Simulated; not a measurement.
**Ca_Mg (site 2) in CaMg3Si4O12 (C2), charge +1**

Aim: the structure, spin and electronic states of Ca_Mg (site 2) in CaMg3Si4O12 (C2) with charge +1. The model is a cell of 80 host atoms with 1 Mg taken out and 1 Ca put in.

Main program and level: unnamed code; plane-wave PAW DFT, PBEsol; relaxation and single points of a defect supercell at fixed charge in a uniform background.

### 1. The structure

The cell holds 80 atoms: 5 Ca, 11 Mg, 16 Si and 48 O. Its edges and angles: a = 10.321 Å, b = 9.607 Å, c = 13.176 Å, α = 51.0°, β = 61.9°, γ = 82.7°. It derives from CaMg3Si4O12 (space group C2). Nearest the centre at fractional (0.372, 0.628, 0.372): Ca13 at 0.00 Å, O43 at 2.02 Å, O46 at 2.02 Å, O50 at 2.03 Å, O55 at 2.03 Å, O77 at 2.97 Å, O73 at 2.97 Å, O65 at 2.99 Å. The cell carries charge +1.

Known beforehand: the electronic dielectric constant, principal values (2.94, 2.96, 3.04), and the static one, principal values (7.02, 8.02, 8.51), from a response run on this crystal (DFPT, PBEsol) at that run's own cell.

The cell's shortest repeat is 9.6 Å.

The run is spin-polarised, with the moment locked to 1 μB.

### 2. Geometry, PBEsol

Each atom starts 0.05 Å or so off its site in a random direction: a symmetric start keeps its symmetry, and would miss off-centre moves and Jahn–Teller distortions. Forces are taken at one point at (¼, ¼, ¼). The cell holds 1 electron fewer than the neutral one, with a uniform background that keeps it neutral on the whole. The electron count is odd, so at least one spin is unpaired; this run locks the moment at 1 μB.

qp1_M1.relax/input.yaml reads:

```yaml
crystal:
  lattice:
    - [-1.56522574, 8.88673613, 5.01060885]
    - [8.16220748, 0.0, 5.06687067]
    - [9.72743322, 8.88673613, 0.05626182]
  atoms:
    - { symbol: Ca, position: [0.40057932, 0.09942068, 0.40057932] }
    - { symbol: Ca, position: [0.40057932, 0.09942068, 0.90057932] }
    - { symbol: Ca, position: [0.90057932, 0.59942068, 0.40057932] }
    - { symbol: Ca, position: [0.90057932, 0.59942068, 0.90057932] }
    - { symbol: Mg, position: [0.20434025, 0.29565975, 0.20434025] }
    - { symbol: Mg, position: [0.20434025, 0.29565975, 0.70434025] }
    - { symbol: Mg, position: [0.70434025, 0.79565975, 0.20434025] }
    - { symbol: Mg, position: [0.70434025, 0.79565975, 0.70434025] }
    - { symbol: Mg, position: [0.04814516, 0.95185484, 0.04814516] }
    - { symbol: Mg, position: [0.04814516, 0.95185484, 0.54814516] }
    - { symbol: Mg, position: [0.54814516, 0.45185484, 0.04814516] }
    - { symbol: Mg, position: [0.54814516, 0.45185484, 0.54814516] }
    - { symbol: Ca, position: [0.37229638, 0.62770362, 0.37229638] }
    - { symbol: Mg, position: [0.37229638, 0.62770362, 0.87229638] }
    - { symbol: Mg, position: [0.87229638, 0.12770362, 0.37229638] }
    - { symbol: Mg, position: [0.87229638, 0.12770362, 0.87229638] }
    - { symbol: Si, position: [0.14703778, 0.34875196, 0.44414835] }
    - { symbol: Si, position: [0.14703778, 0.34875196, 0.94414835] }
    - { symbol: Si, position: [0.64703778, 0.84875196, 0.44414835] }
    - { symbol: Si, position: [0.64703778, 0.84875196, 0.94414835] }
    - { symbol: Si, position: [0.44414835, 0.06006191, 0.14703778] }
    - { symbol: Si, position: [0.44414835, 0.06006191, 0.64703778] }
    - { symbol: Si, position: [0.94414835, 0.56006191, 0.14703778] }
    - { symbol: Si, position: [0.94414835, 0.56006191, 0.64703778] }
    - { symbol: Si, position: [0.10340743, 0.90791398, 0.30247224] }
    - { symbol: Si, position: [0.10340743, 0.90791398, 0.80247224] }
    - { symbol: Si, position: [0.60340743, 0.40791398, 0.30247224] }
    - { symbol: Si, position: [0.60340743, 0.40791398, 0.80247224] }
    - { symbol: Si, position: [0.30247224, 0.68620635, 0.10340743] }
    - { symbol: Si, position: [0.30247224, 0.68620635, 0.60340743] }
    - { symbol: Si, position: [0.80247224, 0.18620635, 0.10340743] }
    - { symbol: Si, position: [0.80247224, 0.18620635, 0.60340743] }
    - { symbol: O, position: [0.18391684, 0.2127018, 0.4063647] }
    - { symbol: O, position: [0.18391684, 0.2127018, 0.9063647] }
    - { symbol: O, position: [0.68391684, 0.7127018, 0.4063647] }
    - { symbol: O, position: [0.68391684, 0.7127018, 0.9063647] }
    - { symbol: O, position: [0.4063647, 0.19701666, 0.18391684] }
    - { symbol: O, position: [0.4063647, 0.19701666, 0.68391684] }
    - { symbol: O, position: [0.9063647, 0.69701666, 0.18391684] }
    - { symbol: O, position: [0.9063647, 0.69701666, 0.68391684] }
    - { symbol: O, position: [0.06554872, 0.04019463, 0.3446763] }
    - { symbol: O, position: [0.06554872, 0.04019463, 0.8446763] }
    - { symbol: O, position: [0.56554872, 0.54019463, 0.3446763] }
    - { symbol: O, position: [0.56554872, 0.54019463, 0.8446763] }
    - { symbol: O, position: [0.3446763, 0.54958035, 0.06554872] }
    - { symbol: O, position: [0.3446763, 0.54958035, 0.56554872] }
    - { symbol: O, position: [0.8446763, 0.04958035, 0.06554872] }
    - { symbol: O, position: [0.8446763, 0.04958035, 0.56554872] }
    - { symbol: O, position: [0.23958827, 0.37304052, 0.00408905] }
    - { symbol: O, position: [0.23958827, 0.37304052, 0.50408905] }
    - { symbol: O, position: [0.73958827, 0.87304052, 0.00408905] }
    - { symbol: O, position: [0.73958827, 0.87304052, 0.50408905] }
    - { symbol: O, position: [0.00408905, 0.38328216, 0.23958827] }
    - { symbol: O, position: [0.00408905, 0.38328216, 0.73958827] }
    - { symbol: O, position: [0.50408905, 0.88328216, 0.23958827] }
    - { symbol: O, position: [0.50408905, 0.88328216, 0.73958827] }
    - { symbol: O, position: [0.01344268, 0.90595329, 0.23249688] }
    - { symbol: O, position: [0.01344268, 0.90595329, 0.73249688] }
    - { symbol: O, position: [0.51344268, 0.40595329, 0.23249688] }
    - { symbol: O, position: [0.51344268, 0.40595329, 0.73249688] }
    - { symbol: O, position: [0.23249688, 0.84810715, 0.01344268] }
    - { symbol: O, position: [0.23249688, 0.84810715, 0.51344268] }
    - { symbol: O, position: [0.73249688, 0.34810715, 0.01344268] }
    - { symbol: O, position: [0.73249688, 0.34810715, 0.51344268] }
    - { symbol: O, position: [0.45978569, 0.79368823, 0.05974129] }
    - { symbol: O, position: [0.45978569, 0.79368823, 0.55974129] }
    - { symbol: O, position: [0.95978569, 0.29368823, 0.05974129] }
    - { symbol: O, position: [0.95978569, 0.29368823, 0.55974129] }
    - { symbol: O, position: [0.05974129, 0.68678478, 0.45978569] }
    - { symbol: O, position: [0.05974129, 0.68678478, 0.95978569] }
    - { symbol: O, position: [0.55974129, 0.18678478, 0.45978569] }
    - { symbol: O, position: [0.55974129, 0.18678478, 0.95978569] }
    - { symbol: O, position: [0.28693546, 0.96796815, 0.1809872] }
    - { symbol: O, position: [0.28693546, 0.96796815, 0.6809872] }
    - { symbol: O, position: [0.78693546, 0.46796815, 0.1809872] }
    - { symbol: O, position: [0.78693546, 0.46796815, 0.6809872] }
    - { symbol: O, position: [0.1809872, 0.56410919, 0.28693546] }
    - { symbol: O, position: [0.1809872, 0.56410919, 0.78693546] }
    - { symbol: O, position: [0.6809872, 0.06410919, 0.28693546] }
    - { symbol: O, position: [0.6809872, 0.06410919, 0.78693546] }
  host:
    repeats: [1, 1, 1]
    atoms:
      - { symbol: Ca, position: [0.40057932, 0.09942068, 0.40057932] }
      - { symbol: Ca, position: [0.40057932, 0.09942068, 0.90057932] }
      # ... 78 more atoms of the perfect host
total_charge: 1
basis:
  ecutwfc: 420
  xc_grid: 2
hamiltonian:
  xc: pbesol
kpoints:
  mp_grid: { grid: [1, 1, 1], shift: [0.25, 0.25, 0.25] }
magnetization:
  spin_polarized: true
  initial_magnetization: 1
  spin_locking: { lock_magnetization: hard }
scf:
  occupations: { method: fixed }
  max_iter: 80
output:
  forces: true
  charged_corrections:
    epsilon: [[2.95, 0.0, 0.03], [0.0, 2.96, 0.0], [0.03, 0.0, 3.03]]
    static_epsilon: [[8.32, 0.0, -0.49], [0.0, 8.02, 0.0], [-0.49, 0.0, 7.21]]
    defect_position: [0.372296, 0.627704, 0.372296]
relax:
  f_tol: 0.02
  max_steps: 80
  random_displacement: { amplitude: 0.05, seed: 3187 }
checkpoint:
  write: "../qp1_M1.relax.run"
  compress: false
  write_wavefunctions: true
  write_every: 100000
```

The run is started by

```sh
dft run input.yaml --threads 4 --pin off --max-ram 7536MiB --backend cpu --events-out ev --progress --plain --runs-dir out
```

Numbers of over 12 decimals in the logs are rounded to 6 here.

The log of the run:

```text
[... repeated set-up lines and file paths are left out, and long positions are rounded to six places ...]
Engine: dft, aarch64-unknown-linux-gnu
Pseudopotentials: kind: paw
Pseudopotential: Ca, paw, valence charge 10, recommended cutoff 420 eV (normal), Ca.paw
Pseudopotential: Mg, paw, valence charge 10, recommended cutoff 420 eV (normal), Mg.paw
Pseudopotential: Si, paw, valence charge 4, recommended cutoff 420 eV (normal), Si.paw
Pseudopotential: O, paw, valence charge 6, recommended cutoff 420 eV (normal), O.paw
Functional definition: PBEsol
  exchange = pbesol_x
  correlation = pbesol_c
Crystal: 80 atoms, lattice volume = 867.851 Å³
Basis set: ecut = 420 eV, 16945 PW (Γ), exchange–correlation on 144×144×180 points (8 copies of the dense FFT grid, shifted against one another)
Bands: 336, of which v1, the nominal top of the filled ones, is band 256 counted from 1 (255 counted from 0)
Symmetry: 1 space group operations
k-points: 1
Non-local potential: Ca, projectors of the file, l = 0: 3, l = 1: 2, l = 2: 2
Non-local potential: Mg, projectors of the file, l = 0: 3, l = 1: 2, l = 2: 1
Non-local potential: Si, projectors of the file, l = 0: 2, l = 1: 2, l = 2: 2
Non-local potential: O, projectors of the file, l = 0: 2, l = 1: 2, l = 2: 1
PAW form: soft (Blöchl's): semilocal exchange-correlation on the pseudo side does not see the compensation charge
PAW frozen core: Ca, regenerated for the run's functional, and the local potential with it (the file was generated under x = pbe(κ = 0.804, μ = 0.219515), c = pbe(β = 0.066725))
PAW frozen core: Mg, regenerated for the run's functional, and the local potential with it (the file was generated under x = pbe(κ = 0.804, μ = 0.219515), c = pbe(β = 0.066725))
PAW frozen core: Si, regenerated for the run's functional, and the local potential with it (the file was generated under x = pbe(κ = 0.804, μ = 0.219515), c = pbe(β = 0.066725))
PAW frozen core: O, regenerated for the run's functional, and the local potential with it (the file was generated under x = pbe(κ = 0.804, μ = 0.219515), c = pbe(β = 0.066725))
PAW one-centre angular grid: Ca, 110 points (default); XC on 64 Gauss nodes
PAW one-centre angular grid: Mg, 110 points (default); XC on 64 Gauss nodes
PAW one-centre angular grid: Si, 110 points (default); XC on 64 Gauss nodes
PAW one-centre angular grid: O, 110 points (default); XC on 64 Gauss nodes
Initial density: superposition of atomic densities (chi_scale 0.1, normalization cell, long waves kept (reshape's long-wave potential 0.20 eV rms))
Starting moments: Σ|m| = 1 μB on 80 of 80 sites
Initial wavefunctions: pseudopotential atomic-orbital guess
Functional: x = pbesol(κ = 0.804, μ = 0.123457), c = pbesol(β = 0.046)
SCF iter   1: F=—  HF=-67021.432199 eV  |F-HF|=—  |Δ(HF+E_count)|=         —  Δρ=4.95e-2 (↑4.85e-2 ↓4.95e-2)  dr2=1.20e2  dr2_m=1.27e-1  M=1.000 μB ∫|m|=1.032 μB  β_m=0.30  ethr=3.10e-3  ⟨swp⟩=8.0  Hψ=2298  notcnv=0  defer=146
preconditioner: auto → Resta (q_TF=auto, 2.498 Å⁻¹)  ε∞=3.3  [insulator: Δε(μ)=0.109 eV  Ē_g=16.947 eV  n_scr=220 (ndim 8)  ℏωp=25.6 eV  f_vac=0.000  ε∞_Penn≈3.3]
spin=Collinear: Resta preconditioning applied to the charge; magnetization (m = ρ↑ − ρ↓) channel mixes plain (no charge-response kernel on spin).
SCF iter   2: F=—  HF=-66996.455915 eV  |F-HF|=—  |Δ(HF+E_count)|=    2.50e1  Δρ=3.28e-2 (↑3.02e-2 ↓3.28e-2)  dr2=4.90e1  dr2_m=3.22e-1  M=1.000 μB ∫|m|=1.056 μB  β_m=0.51  ethr=3.10e-3  ⟨swp⟩=4.0  Hψ=1574  notcnv=0  defer=150
SCF iter   3: F=—  HF=-66983.438015 eV  |F-HF|=—  |Δ(HF+E_count)|=    1.30e1  Δρ=2.40e-2 (↑1.33e-2 ↓2.40e-2)  dr2=1.23e1  dr2_m=4.46e-1  M=1.000 μB ∫|m|=1.147 μB  β_m=0.48  ethr=3.10e-3  ⟨swp⟩=6.0  Hψ=1755  notcnv=0  defer=155
SCF iter   4: F=—  HF=-66981.006273 eV  |F-HF|=—  |Δ(HF+E_count)|=    2.43e0  Δρ=1.23e-2 (↑5.90e-3 ↓1.23e-2)  dr2=2.49e0  dr2_m=2.52e-1  M=1.000 μB ∫|m|=1.138 μB  β_m=0.64  ethr=2.41e-3  ⟨swp⟩=3.0  Hψ=1054  notcnv=0  defer=157
SCF iter   5: F=—  HF=-66981.133494 eV  |F-HF|=—  |Δ(HF+E_count)|=   1.27e-1  Δρ=1.38e-2 (↑4.91e-3 ↓1.38e-2)  dr2=3.24e0  dr2_m=2.45e-1  M=1.000 μB ∫|m|=1.148 μB  β_m=0.54  ethr=4.87e-4  ⟨swp⟩=5.0  Hψ=895  notcnv=0  defer=157
SCF iter   6: F=—  HF=-66980.763257 eV  |F-HF|=—  |Δ(HF+E_count)|=   3.70e-1  Δρ=1.01e-2 (↑2.01e-3 ↓1.01e-2)  dr2=1.50e0  dr2_m=1.82e-1  M=1.000 μB ∫|m|=1.144 μB  β_m=0.51  ethr=4.87e-4  ⟨swp⟩=3.5  Hψ=913  notcnv=0  defer=157
SCF iter   7: F=—  HF=-66980.710726 eV  |F-HF|=—  |Δ(HF+E_count)|=   5.25e-2  Δρ=4.75e-3 (↑1.65e-3 ↓4.75e-3)  dr2=3.69e-1  dr2_m=2.91e-2  M=1.000 μB ∫|m|=1.100 μB  β_m=0.43  ethr=2.94e-4  ⟨swp⟩=3.0  Hψ=548  notcnv=0  defer=157
SCF iter   8: F=—  HF=-66980.706749 eV  |F-HF|=—  |Δ(HF+E_count)|=   3.98e-3  Δρ=7.54e-3 (↑8.41e-4 ↓7.54e-3)  dr2=7.87e-1  dr2_m=1.10e-1  M=1.000 μB ∫|m|=1.130 μB  β_m=0.42  ethr=7.23e-5  ⟨swp⟩=3.0  Hψ=620  notcnv=0  defer=157
SCF iter   9: F=—  HF=-66980.681755 eV  |F-HF|=—  |Δ(HF+E_count)|=   2.50e-2  Δρ=1.98e-3 (↑5.83e-4 ↓1.98e-3)  dr2=5.71e-2  dr2_m=6.84e-3  M=1.000 μB ∫|m|=1.093 μB  β_m=0.44  ethr=7.23e-5  ⟨swp⟩=3.0  Hψ=526  notcnv=0  defer=157
[...]
relax step   3: F+E_penalty+E_count = -66984.24232416 eV  Δ(F+E_penalty+E_count) = -1.338e0 eV  max|allowed force component| = 4.552e-1 eV/Å  Δτ_max = 0.2000 Å  (24 SCF iters, dr2 threshold 1.00e-4 eV, accepted)
relax step   4: F+E_penalty+E_count = -66984.32651197 eV  Δ(F+E_penalty+E_count) = -8.419e-2 eV  max|allowed force component| = 3.445e-1 eV/Å  Δτ_max = 0.0663 Å  (19 SCF iters, dr2 threshold 1.29e-5 eV, accepted)
relax step   5: F+E_penalty+E_count = -66984.35698275 eV  Δ(F+E_penalty+E_count) = -3.047e-2 eV  max|allowed force component| = 5.211e-2 eV/Å  Δτ_max = 0.0347 Å  (18 SCF iters, dr2 threshold 7.42e-6 eV, accepted)
relax step   6: F+E_penalty+E_count = -66984.35858152 eV  Δ(F+E_penalty+E_count) = -1.599e-3 eV  max|allowed force component| = 2.222e-2 eV/Å  Δτ_max = 0.0133 Å  (17 SCF iters, accepted)
[...]
relax step   7: F+E_penalty+E_count = -66984.35878222 eV  Δ(F+E_penalty+E_count) = -2.007e-4 eV  max|allowed force component| = 1.723e-2 eV/Å  Δτ_max = 0.0051 Å  (14 SCF iters, accepted)
NSCF: frozen V_eff on 1 k-points
the band table was solved once a step of the walk had ended and its energy, with any forces and stress, was formed, with the checks that follow a solve (3087 applications of the Hamiltonian). They found nothing against the state; [...]
SCF converged after 14 iterations
Stability checked in part: among states of this total moment the steps that led to this state did not find it unstable. No probe was made; neither looks for a lower state of another moment (fixed_total_moment; see scf.lower_state_search)
Magnetization: 1.0000 μB (256.0000 up, 255.0000 down)
Absolute magnetization: 1.0942 μB (∫|ρ↑−ρ↓|, with the PAW one-centre terms)
Spin contamination: 0.0007 ħ² per cell (⟨S²⟩ above its minimum at these occupations)
Per-site moments (μB) at R_I (Å): [(-0.000263384, 0.943824), (-8.826857809819872e-5, 0.943227), (-0.000114653, 0.944089), [... 77 left out ...]
Free energy (F): -66984.358782 eV
Harris-Foulkes:  -66984.358782 eV  (|F-HF|=2.97e-9)
Internal energy: -66984.358782 eV  (E = F + TS)
E sigma→0 (E₀):  -66984.358782 eV
Fermi energy:    5.741017 (↑ 5.664958, ↓ 5.741017) eV
--- Per-component energies (eV) ---
  E_band       = -4548.303391
  E_kinetic    = 11480.877192
  E_local      = -38784.326398  (includes V_loc(G=0)·N_el)
  E_nonlocal   = 4081.662340
  E_hartree    = 13820.684883
  E_xc         = -5418.144615
  E_vxc        = -6566.886792  (∫ρ·V_xc dr)
  E_paw        = -22600.992457  (= ΣΔE_a)
  E_vpaw       = -2401.120455  (= ΣTr[D̂ρ^β])
  E_aug_tail   = 0.121121  (compensation charges beyond the density's cutoff)
  E_ewald      = -29567.681095
  E_core_change = 3.440247  (= ΣΔE_core)
  E_smearing   = -0.000000  (= −TS)
  E_closure    = -0.000000  (closes the sum)
  E_deformation_potential = 15.704678  (in the stress; not in F)
  Σ components = -66984.358782   (vs F -66984.358782, Δ=0.00e0)
--- Forces (eV/Å), atoms counted from 1 ---
  atom   1  Ca     0.00104921     0.00109220    -0.00023494
  atom   2  Ca     0.00090532    -0.00384600    -0.00248635
  [... 3 atoms left out ...]
  atom   6  Mg     0.00170490     0.00199974     0.00111082
  [... 6 atoms left out ...]
  atom  13  Ca    -0.00318377     0.00052079    -0.00274228
  [... 29 atoms left out ...]
  atom  43  O      0.00066824    -0.00086388    -0.00039091
  [... 2 atoms left out ...]
  atom  46  O     -0.00010418    -0.00187907     0.00173673
  [... 3 atoms left out ...]
  atom  50  O      0.00112789     0.00142594    -0.00119119
  [... 4 atoms left out ...]
  atom  55  O     -0.00075471    -0.00132869     0.00043285
  [... 9 atoms left out ...]
  atom  65  O     -0.00257190     0.00257657     0.00191684
  [... 3 atoms left out ...]
  atom  69  O      0.00051802     0.00354768    -0.00243701
  [... 3 atoms left out ...]
  atom  73  O     -0.00182288     0.00372385     0.00296912
  [... 3 atoms left out ...]
  atom  77  O     -0.00043147     0.00166839    -0.00069915
  [... 3 atoms left out ...]
  max |Σ_I F_I| component: 3.70e-5 eV/Å
--- Charged-cell corrections in eV (Makov–Payne, q = +1.000 e, ε = [[8.320, 0.000, -0.490], [0.000, 8.020, 0.000], [-0.490, 0.000, 7.210]]) ---
  F (periodic)     = -66984.358782  (uncorrected; the corrections below are reported, never added to it)
  E_corr1          = +0.277402  (monopole, q²α_M/2ε̄L, of the cell on which ε is isotropic)
  F Makov-Payne    = -66984.081381  (F + E_corr1; no measured alignment; for a localised charge, not one spread in a band: unchecked)
  no potential alignment in this run, which stands beside a crystal: run the host's input off dft write-host-input, and read the two finished runs by dft place-levels (neither reads a slab, a wire or a sheet, whose cell leaves a vacuum)
--- Band table (eV) ---
  k-point 0 ↑: bands = ["-66.7557", "-66.7547", "-66.7234", "-65.6793", [... 328 left out ...] "16.7852", "16.8333", "16.8566", "16.9483"]
  k-point 0 ↓: bands = ["-66.7558", "-66.7547", "-66.7235", "-65.6791", [... 328 left out ...] "16.7903", "16.8408", "16.8627", "16.9550"]
--- Relaxed structure (7 steps of the walk, 7 accepted, 0 SCFs on fresh bases) ---
  F+E_penalty+E_count = -66984.35878222 eV   max|allowed force component| = 1.723e-2 eV/Å
  atoms:
    - { symbol: Ca, position: [0.399849, 0.099076, 0.400736] }
    - { symbol: Ca, position: [0.403183, 0.100904, 0.897065] }
    [... 3 atoms left out ...]
    - { symbol: Mg, position: [0.205578, 0.291820, 0.706727] }
    [... 6 atoms left out ...]
    - { symbol: Ca, position: [0.349782, 0.649434, 0.350030] }
    [... 29 atoms left out ...]
    - { symbol: O, position: [0.567024, 0.542205, 0.343032] }
    [... 2 atoms left out ...]
    - { symbol: O, position: [0.342708, 0.546664, 0.567176] }
    [... 3 atoms left out ...]
    - { symbol: O, position: [0.227239, 0.337547, 0.524304] }
    [... 4 atoms left out ...]
    - { symbol: O, position: [0.523838, 0.909631, 0.227548] }
    [... 9 atoms left out ...]
    - { symbol: O, position: [0.460605, 0.791961, 0.062325] }
    [... 3 atoms left out ...]
    - { symbol: O, position: [0.061272, 0.683905, 0.461329] }
    [... 3 atoms left out ...]
    - { symbol: O, position: [0.291274, 0.955974, 0.192852] }
    [... 3 atoms left out ...]
    - { symbol: O, position: [0.191851, 0.558442, 0.292053] }
    [... 3 atoms left out ...]
```

It took 5.7 min on 4 threads of Arm Neoverse V1, shared host; peak memory 3.4 GiB; 22 min of CPU time.

The steps of the relaxation:

```
step  energy less that of the first step (eV)  largest force component (eV/Å)
   1                                   0.0000                          4.4852
   2                                  -2.2244                          2.1348
   3                                  -3.5621                          0.4552
   4                                  -3.6463                          0.3445
   5                                  -3.6768                          0.0521
   6                                  -3.6784                          0.0222
   7                                  -3.6786                          0.0172
```

The atoms that moved most (Å, from the sites as typed, ahead of the random displacement, the mean shift of all atoms taken out):

```
atom      dx      dy      dz  length
Ca13  -0.002  -0.400   0.001   0.400
 O50  -0.072   0.068  -0.236   0.256
 O55   0.069   0.067   0.236   0.255
 O73   0.013   0.142  -0.034   0.147
 O77  -0.011   0.140   0.030   0.144
Si17  -0.039   0.007  -0.091   0.099
Si21   0.043   0.007   0.088   0.098
Mg12  -0.002  -0.083   0.001   0.083
```

The largest force component ends at 0.0172 eV/Å, within the tolerance of 0.02 eV/Å. The energy fell by 3.68 eV, counted from the randomly displaced start.

Neighbours of Ca13 at the end:

```
atom  distance (Å)
 O55         2.327
 O50         2.327
 O46         2.330
 O43         2.331
 O73         2.524
 O77         2.526
 O65         2.708
 O69         2.716
```

[end of part 1 of 2]

[Logs are printed without paths, hosts, clocks, repeated set-up lines and the standing remarks that a program may print on its own settings, such as how far it seeks lower states.]

[Hosts, paths, dates, database ids (printed as entryN), source tags and the programs' standing remarks are cut or masked in the printed files.]

[A defect's name tells the site on which it was built; relaxed atoms can leave that site.]

[For some hosts the program warned that the k-mesh of the response run may be too coarse for force constants and the static dielectric constant; such warnings are not shown here.]
